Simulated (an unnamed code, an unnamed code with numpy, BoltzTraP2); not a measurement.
# Strain and the band edges of NaErS2, part 2 of 2

What does a small strain do to the gap and valleys of NaErS2? The cell was relaxed beforehand at this level; its volume lies 6.1 % under that of the starting entry.

unnamed code; DFT LDA+U, scalar-relativistic, plane waves, PAW.

So far. Step 5 (Strained cell: uniform, -0.5 %): The pressure is 0.90 GPa.

In doubt: a part-filled 4f shell, where there is one, can sit in one of many states (steps 8, 9), so energies may not be the lowest and differences between runs may mislead.

### 8. Strained cell: along z, +0.5 %

A stretch along z gives the potentials and stresses for that axis.

The cell differs from the one that the last finished run ended in (a 6.801 → 6.834 Å, b 6.801 → 6.834 Å, c 6.804 → 6.834 Å).

Input file input.yaml:

```yaml
crystal:
  lattice:
    - [1.9309009737, 1.1148061969, 6.4601609088]
    - [-1.9309009737, 1.1148061969, 6.4601609088]
    - [0.0, -2.2296123939, 6.4601609088]
  atoms:
    - { symbol: Na, position: [0.5, 0.5, 0.5] }
    - { symbol: Er, position: [1.0, 0.0, 0.0], spin: 3.27 }
    - { symbol: S, position: [0.257210801, 0.257210801, 0.257210801] }
    - { symbol: S, position: [0.742789199, 0.742789199, 0.742789199] }
kpoints:
  mp_grid: { grid: [6, 6, 6] }
hamiltonian:
  xc: lda
  hubbard: { sites: [{ species: Er, l: f, u_eff: 6.0 }] }
scf:
  occupations: { method: gaussian, width: 0.01 }
  n_extra_bands: 7
output:
  forces: true
  stress: true
  eigenvalues: true
  populations: true
  eigenstates:
    kpoints:
      - [0.5, 0.0, 0.0]
      - [0.0, 0.5, 0.0]
      - [0.0, 0.0, 0.5]
      - [-0.498916863, -0.355117499, 0.366190849]
      - [-0.498916863, 0.366190849, -0.355117499]
      - [-0.355117499, -0.498916863, 0.366190849]
      - [0.366190849, -0.498916863, -0.355117499]
      - [-0.355117499, 0.366190849, -0.498916863]
      - [0.366190849, -0.355117499, -0.498916863]
      - [0.0, 0.0, 0.0]
  write_potential: true
  volumetric_format: npy
magnetization:
  spin_polarized: true
relax:
  adjacent_minimum: "off"
  f_tol: 0.002
  max_steps: 30
```

Started as:

```console
> dft run input.yaml --threads 2 --pin off --max-ram 5120MiB --backend cpu --events-out ev --progress --plain --runs-dir out
```

Numbers of over 12 decimals in the logs are rounded to 6 here.

The log of the run:

```text
[...]
Crystal: 4 atoms, lattice volume = 83.436 Å³
Basis set: ecut = 420 eV, 1653 PW (Γ), FFT grids on a1−a2, a2, −a2+a3
Bands: 29, of which v1, the nominal top of the filled ones, is band 22 counted from 1 (21 counted from 0)
Symmetry: 12 space group operations
[...]
k-points: 32 of 216
[...]
- { symbol: S, position: [0.257440, 0.257440, 0.257440] }
    - { symbol: S, position: [0.742560, 0.742560, 0.742560] }
--- Löwdin populations: 4 sites ---
  site symbol       q [e]    m [muB]
     0     Na      8.2888     0.0007
     1     Er     21.8277     2.9531
     2      S      6.3792     0.0133
     3      S      6.3792     0.0133
  spilling = 0.002910 (of n_electrons = 43.000000)
[key lines of the parts left out:]
SCF converged after 2 iterations
Magnetization: 3.0000 μB (23.0000 up, 20.0000 down)
Free energy (F): -15074.622482 eV
Fermi energy:    8.049658 eV
P = ⅓ Tr σ = -0.1988 GPa (-1.988 kbar)
```

It took 22 s on 2 threads of Intel Xeon Platinum 8488C (Sapphire Rapids), shared host; peak memory 0.57 GiB; 41 s of CPU time.

From the run's Fermi level; bands 1 to 43 are filled; both spin channels merged, filled and empty levels each in order. Levels at the listed points:

```csv
k1,k2,k3,band 41 (eV),band 42 (eV),band 43 (eV),band 44 (eV),band 45 (eV),band 46 (eV)
0.5,0,0,-1.996,-1.462,-1.392,0.6369,0.7691,0.7973
0,0.5,0,-1.996,-1.462,-1.392,0.6369,0.7691,0.7973
0,0,0.5,-1.996,-1.462,-1.392,0.6369,0.7691,0.7973
-0.4989,-0.3551,0.3662,-1.633,-1.372,-1.278,0.7158,0.7707,0.7875
-0.4989,0.3662,-0.3551,-1.633,-1.372,-1.278,0.7158,0.7707,0.7875
-0.3551,-0.4989,0.3662,-1.633,-1.372,-1.278,0.7158,0.7707,0.7875
0.3662,-0.4989,-0.3551,-1.633,-1.372,-1.278,0.7158,0.7707,0.7875
-0.3551,0.3662,-0.4989,-1.633,-1.372,-1.278,0.7158,0.7707,0.7875
0.3662,-0.3551,-0.4989,-1.633,-1.372,-1.278,0.7158,0.7707,0.7875
0,0,0,-0.6579,-0.6369,-0.6369,0.7895,0.7895,0.8839
```

### 9. Strained cell: along z, -0.5 %

The same strain reversed: the difference of the two runs gives the linear term.

The cell differs from the one that the last finished run ended in (a 6.834 → 6.773 Å, b 6.834 → 6.773 Å, c 6.834 → 6.773 Å, α 32.8 → 33.1°, β 32.8 → 33.1°, γ 32.8 → 33.1°).

input.yaml, as its differences from that of step 8:

```diff
@@ -2,5 +2,5 @@
   lattice:
-    - [1.9309009737, 1.1148061969, 6.4601609088]
-    - [-1.9309009737, 1.1148061969, 6.4601609088]
-    - [0.0, -2.2296123939, 6.4601609088]
+    - [1.9309009737, 1.1148061969, 6.3958807007]
+    - [-1.9309009737, 1.1148061969, 6.3958807007]
+    - [0.0, -2.2296123939, 6.3958807007]
   atoms:
```

The log of the run:

```text
[...]
Crystal: 4 atoms, lattice volume = 82.606 Å³
Basis set: ecut = 420 eV, 1653 PW (Γ), FFT grids on a1−a2, a2, −a2+a3
Bands: 29, of which v1, the nominal top of the filled ones, is band 22 counted from 1 (21 counted from 0)
Symmetry: 12 space group operations
[...]
k-points: 32 of 216
[...]
- { symbol: Er, position: [1.0, 0.0, 5.551115123125783e-17] }
    - { symbol: S, position: [0.256992, 0.256992, 0.256992] }
    - { symbol: S, position: [0.743008, 0.743008, 0.743008] }
--- Löwdin populations: 4 sites ---
  site symbol       q [e]    m [muB]
     0     Na      8.2893     0.0007
     1     Er     21.8333     2.9521
     2      S      6.3765     0.0139
     3      S      6.3765     0.0139
  spilling = 0.002894 (of n_electrons = 43.000000)
[key lines of the parts left out:]
SCF converged after 2 iterations
Magnetization: 3.0000 μB (23.0000 up, 20.0000 down)
Free energy (F): -15074.622508 eV
Fermi energy:    8.168402 eV
P = ⅓ Tr σ = 0.2565 GPa (2.565 kbar)
```

It took 25 s on 2 threads; peak memory 0.58 GiB.

From the run's Fermi level; bands 1 to 43 are filled; both spin channels merged, filled and empty levels each in order. Levels at the listed points:

```csv
k1,k2,k3,band 41 (eV),band 42 (eV),band 43 (eV),band 44 (eV),band 45 (eV),band 46 (eV)
0.5,0,0,-1.998,-1.474,-1.403,0.6451,0.78,0.8086
0,0.5,0,-1.998,-1.474,-1.403,0.6451,0.78,0.8086
0,0,0.5,-1.998,-1.474,-1.403,0.6451,0.78,0.8086
-0.4989,-0.3551,0.3662,-1.65,-1.373,-1.274,0.7264,0.7818,0.7993
-0.4989,0.3662,-0.3551,-1.65,-1.373,-1.274,0.7264,0.7818,0.7993
-0.3551,-0.4989,0.3662,-1.65,-1.373,-1.274,0.7264,0.7818,0.7993
0.3662,-0.4989,-0.3551,-1.65,-1.373,-1.274,0.7264,0.7818,0.7993
-0.3551,0.3662,-0.4989,-1.65,-1.373,-1.274,0.7264,0.7818,0.7993
0.3662,-0.3551,-0.4989,-1.65,-1.373,-1.274,0.7264,0.7818,0.7993
0,0,0,-0.6663,-0.645,-0.645,0.801,0.801,0.9008
```

### 10. Deformation potentials

Levels of different cells share no zero. Differences between bands need none; single edges are taken against a deep semicore band.

This step: DFT LDA+U, scalar-relativistic, plane waves, PAW (unnamed code with numpy post-processing).

This step gave:

```
modulus for uniform scaling (Voigt)     : 56 GPa
conduction volume potential             : 0.295 eV, from the deepest semicore band
valence volume potential                : 1.259 eV, from the deepest semicore band
longitudinal constants                  : 123.2, 123.2, 76.6 GPa, along x, y and z of the run's Cartesian frame, ions relaxed
bulk modulus                            : 53.4 GPa
volume deformation potential of the gap : -0.964 eV, dE_gap/dlnV
```

Central differences at +-0.005; hydro per unit volume strain; mean over a degenerate set; potential at the nuclei: smooth potential under a Gaussian of 0.2 Å, mean over atoms; neither reference gives absolute potentials; axial rows are left out, since a level close to the edge can cross it under strain. Deformation, by row:

```csv
strain,band,point,kx (Å⁻¹),ky (Å⁻¹),kz (Å⁻¹),"dE/d(strain), from the electrostatic potential at the nuclei (eV)",the same from the deepest semicore band (eV),lowest branch less the mean (eV),highest branch less the mean (eV)
hydro,conduction,L,-0.814,-0.47,-0.163,-,0.295,-,-
hydro,conduction,"(0.5,0.36,0.63)",-0.234,0.389,-0.485,-,0.406,-,-
hydro,valence,Γ,0,0,0,-,1.259,-,-
```

One per cent more volume, by uniform scaling, moves the gap of 1.27 eV by -10 meV.

### 11. Summary of results

| Property | Result |
| --- | --- |
| modulus for uniform scaling (Voigt) | 56 GPa |
| conduction volume potential | 0.295 eV, from the deepest semicore band |
| valence volume potential | 1.259 eV, from the deepest semicore band |
| longitudinal constants | 123.2, 123.2, 76.6 GPa, along x, y and z of the run's Cartesian frame, ions relaxed |
| bulk modulus | 53.4 GPa |
| volume deformation potential of the gap | -0.964 eV, dE_gap/dlnV |

In words: The gap changes by -0.96 eV per unit of uniform volume strain; no pressure coefficient is given, since the simple scheme used here fails for monoclinic and triclinic cells, for very soft cells and where levels near the edge can cross. Uniform shrinking of the cell opens the gap. Differences between bands need no reference. Shifts of a single edge depend on the reference, and the one used here is not absolute. Spin–orbit coupling is left out, which can shift and split bands of the heavier elements. The cell carries a net moment that comes from the starting order; the ground state may order otherwise, with other bands. With a net moment the two band edges can belong to opposite spins, so this gap need not be an optical one.

[Launcher and loader lines and one remark on files are left out of these logs.]

[Logs are printed without paths, hosts, clocks, repeated set-up lines and the standing remarks that a program may print on its own settings, such as how far it seeks lower states.]

[Hosts, paths, dates, database ids (printed as entryN), source tags and the programs' standing remarks are cut or masked in the printed files.]
